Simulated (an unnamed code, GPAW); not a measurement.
# HfZrBr2 (model structure): what the settings do to the optical spectrum, part 2 of 2

Settings are changed, step by step, from a base run on HfZrBr2 (model structure). The cell was made here by substitution or stacking, whether or not such a phase is known. The cell is first relaxed with the unnamed code.

GPAW 26.7.0; DFT, RPBE, plane-wave PAW (GPAW data sets), scalar-relativistic, RPA, optical limit.

So far. Step 3 (Ground state): There are states at the Fermi level within the smearing, so the occupations stay smeared and the carriers get a Drude term. Step 6 (Broadening, 0.3 eV): The strongest peak, at 4.37 eV before, now lies at 7.15 eV (another peak of like height takes the lead).

## (8) Tetrahedron sum

Tetrahedron integration interpolates energies linearly between mesh points.

df.py

```python
from gpaw.response.df import DielectricFunction

df = DielectricFunction('full.gpw', frequencies={'type': 'nonlinear', 'domega0': 0.03, 'omega2': 8},
                        ecut=30,
                        eta=0.1,
                        nbands=62,
                        truncation='2D',
                        integrationmode='tetrahedron integration',
                        rate=0.05,
                        txt='df.txt')
for direction in ['x']:
    df.get_polarizability(xc='RPA', direction=direction, filename=f'df_{direction}.csv')
```

On the command line:

```console
> OMP_NUM_THREADS=1 python df.py
```

Numbers of over 12 decimals in the logs are rounded to 6 here.

What it wrote:

```text
Using integrator: TetrahedronIntegrator
NonLinearFrequencyDescriptor(from 0.000 to 82.780 eV, 523 points)
Nonperiodic BCs:  [False False  True]
Using integrator: TetrahedronIntegrator
NonLinearFrequencyDescriptor(from 0.000 to 82.780 eV, 523 points)
Nonperiodic BCs:  [False False  True]
Using integrator: TetrahedronIntegrator

Calculating chi0 body with:
    Ground state adapter containing:
    Number of spins: 1
    Number of kpoints: 900
    Number of irreducible kpoints: 91
    Number of completely occupied states: 18
    Number of partially occupied states: 21

[...]
In total 12 allowed symmetries.

91 groups of equivalent kpoints. 89.888889% reduction.

Calculating drude chi0 with:
    Number of frequency points:523
    Plasma frequency decay rate: 0.05 eV

    Ground state adapter containing:
    Number of spins: 1
    Number of kpoints: 900
    Number of irreducible kpoints: 91
    Number of completely occupied states: 18
    Number of partially occupied states: 21

Symmetries of q_c:
    Direct symmetries (Uq -> q): 6
    Indirect symmetries (TUq -> q): 6
In total 12 allowed symmetries.

91 groups of equivalent kpoints. 89.888889% reduction.

Plasma frequency:
[[1.71+0.j 0.  +0.j 0.  +0.j]
 [0.  +0.j 1.71-0.j 0.  +0.j]
 [0.  -0.j 0.  +0.j 0.03+0.j]]
```

Read-outs, printed or worked out from the files:

```
strongest absorbance peak : 4.370 eV
peak absorbance           : 16.44 %
```

The tetrahedron sum gives smoother curves; where it departs from the point sum, at least one of the two isn't converged on this mesh.

The absorbance of the free sheet has structure finer than the step of the table below, so its rows give means over 0.5 eV, whole bins alone (the curve runs from 0.305 to 16.2 eV). Peaks (eV: height): base run 1.84: 12.7, 4.38: 15.7, 6.39: 13.6, 7.10: 13.9, 8.45: 13.3, 10.52: 13.1; tetrahedron sum 1.84: 12.3, 4.38: 16.4, 6.07: 13.4, 7.15: 13.7, 8.39: 13.5, 10.52: 13.2.

The runs together. Absorbance of the free sheet against photon energy; means over each step:

```
photon energy (eV)  base run (%)  tetrahedron sum (%)
               1.0          6.65                 6.97
               1.5          8.69                 8.69
               2.0          10.6                 10.5
               2.5          6.49                 6.59
               3.0          4.93                 5.04
               3.5          6.48                 6.56
               4.0          9.86                 10.0
               4.5          13.5                 14.1
               5.0          9.38                 9.47
               5.5          10.3                 10.4
               6.0          12.5                 12.7
               6.5          12.8                 12.8
               7.0          13.0                 12.8
               7.5          12.5                 12.5
               8.0          10.9                 10.8
               8.5          12.5                 12.7
               9.0          10.9                 11.1
               9.5          10.3                 10.3
              10.0          11.6                 11.6
              10.5          12.7                 12.6
              11.0          10.6                 10.5
              11.5          10.1                 10.2
              12.0          10.6                 10.7
              12.5          11.0                 11.1
              13.0          10.2                 10.4
              13.5          9.86                 9.86
              14.0          10.3                 10.3
              14.5          9.37                 9.32
              15.0          7.61                 7.58
              15.5          7.91                 7.89
```

The strongest peak stays at 4.37 eV.

## (9) Carrier damping, 0.01 eV

The carriers' scattering rate is a typed number in the Drude term.

df.py, as its differences from that of step 8:

```diff
@@ -7,4 +7,3 @@
                         truncation='2D',
-                        integrationmode='tetrahedron integration',
-                        rate=0.05,
+                        rate=0.01,
                         txt='df.txt')
```

On the command line:

```console
> OMP_NUM_THREADS=1 python df.py
```

What it wrote:

```text
Using integrator: PointIntegrator
NonLinearFrequencyDescriptor(from 0.000 to 82.780 eV, 523 points)
Nonperiodic BCs:  [False False  True]
Using integrator: PointIntegrator
NonLinearFrequencyDescriptor(from 0.000 to 82.780 eV, 523 points)
Nonperiodic BCs:  [False False  True]
Using integrator: PointIntegrator

Calculating chi0 body with:
    Ground state adapter containing:
    Number of spins: 1
    Number of kpoints: 900
    Number of irreducible kpoints: 91
    Number of completely occupied states: 18
    Number of partially occupied states: 21

[...]
Integral kind: spectral function wings

Calculating drude chi0 with:
    Number of frequency points:523
    Plasma frequency decay rate: 0.01 eV

    Ground state adapter containing:
    Number of spins: 1
    Number of kpoints: 900
    Number of irreducible kpoints: 91
    Number of completely occupied states: 18
    Number of partially occupied states: 21

Symmetries of q_c:
    Direct symmetries (Uq -> q): 6
    Indirect symmetries (TUq -> q): 6
In total 12 allowed symmetries.

91 groups of equivalent kpoints. 89.888889% reduction.

Integral kind: intraband
Plasma frequency:
[[1.58+0.j 0.  +0.j 0.  +0.j]
 [0.  +0.j 1.58+0.j 0.  +0.j]
 [0.  +0.j 0.  +0.j 0.02+0.j]]
```

This step gave:

| Quantity | Value |
| --- | --- |
| strongest absorbance peak | 4.372 eV |
| peak absorbance | 15.72 % |

The absorbance of the free sheet has structure finer than the step of the table below, so its rows give means over 0.5 eV, whole bins alone (the curve runs from 0.305 to 16.2 eV). Peaks (eV: height): base run 1.84: 12.7, 4.38: 15.7, 6.39: 13.6, 7.10: 13.9, 8.45: 13.3, 10.52: 13.1; carrier damping, 0.01 eV 1.84: 12.6, 4.38: 15.7, 6.39: 13.6, 7.10: 13.9, 8.45: 13.3, 10.52: 13.1.

The runs together. Table of absorbance of the free sheet by photon energy; means over each step:

```
photon energy (eV)  base run (%)  carrier damping, 0.01 eV (%)
               1.0          6.65                          6.44
               1.5          8.69                          8.61
               2.0          10.6                          10.6
               2.5          6.49                          6.45
               3.0          4.93                          4.90
               3.5          6.48                          6.47
               4.0          9.86                          9.85
               4.5          13.5                          13.5
               5.0          9.38                          9.37
               5.5          10.3                          10.3
               6.0          12.5                          12.5
               6.5          12.8                          12.8
               7.0          13.0                          13.0
               7.5          12.5                          12.5
               8.0          10.9                          10.9
               8.5          12.5                          12.5
               9.0          10.9                          10.9
               9.5          10.3                          10.3
              10.0          11.6                          11.6
              10.5          12.7                          12.7
              11.0          10.6                          10.6
              11.5          10.1                          10.1
              12.0          10.6                          10.6
              12.5          11.0                          11.0
              13.0          10.2                          10.2
              13.5          9.86                          9.86
              14.0          10.3                          10.3
              14.5          9.37                          9.36
              15.0          7.61                          7.61
              15.5          7.91                          7.91
```

The strongest peak stays at 4.37 eV.

## (10) The ladder

Missteps, static runs and runs along another axis are left out of this table.

Results by setting:

```
no.                       run  strongest absorbance peak (eV)
  1  dielectric function, RPA                           4.372
  2        broadening, 0.3 eV                           7.152
  3           tetrahedron sum                           4.370
  4  carrier damping, 0.01 eV                           4.372
```

## (11) Summary of results

| Property | Result |
| --- | --- |
| strongest absorbance peak | 4.37 eV |
| peak absorbance | 15.7 % |

In the base run the highest peak of the absorbance, the carriers’ rise at the lowest energies apart, is 15.7 % of normally incident light, at 4.37 eV (E ∥ x, up to 16 eV). The carriers' damping of 0.05 eV is typed, not computed; it shapes the response at the lowest energies. The run has no spin polarisation; magnetic order or correlation, untested here, could change the spectrum. Spin-orbit coupling is left out although heavy atoms are present. The sum runs over mesh points, so small or evenly spaced maxima can still be ripples of the mesh. The curves end at 16 eV, about where the summed bands run out. GPAW gives the polarisability directly, with the Coulomb interaction cut off across the sheet. In this version of GPAW the matrix elements of the optical limit are incomplete, which can lower ε − 1 by up to a tenth where first-row anions or d states rule, and shift it by more in d metals. GPAW's carrier term has the form −ωp²/(ω + i·rate)², which damps like twice the rate and fails at low energy, so the curves leave the lowest energies out.

[Machine, clock and banner lines and Python warnings are left out of the logs.]

[Logs are printed without paths, hosts, clocks, repeated set-up lines and the standing remarks that a program may print on its own settings, such as how far it seeks lower states.]

[Hosts, paths, dates, database ids (printed as entryN), source tags and the programs' standing remarks are cut or masked in the printed files.]
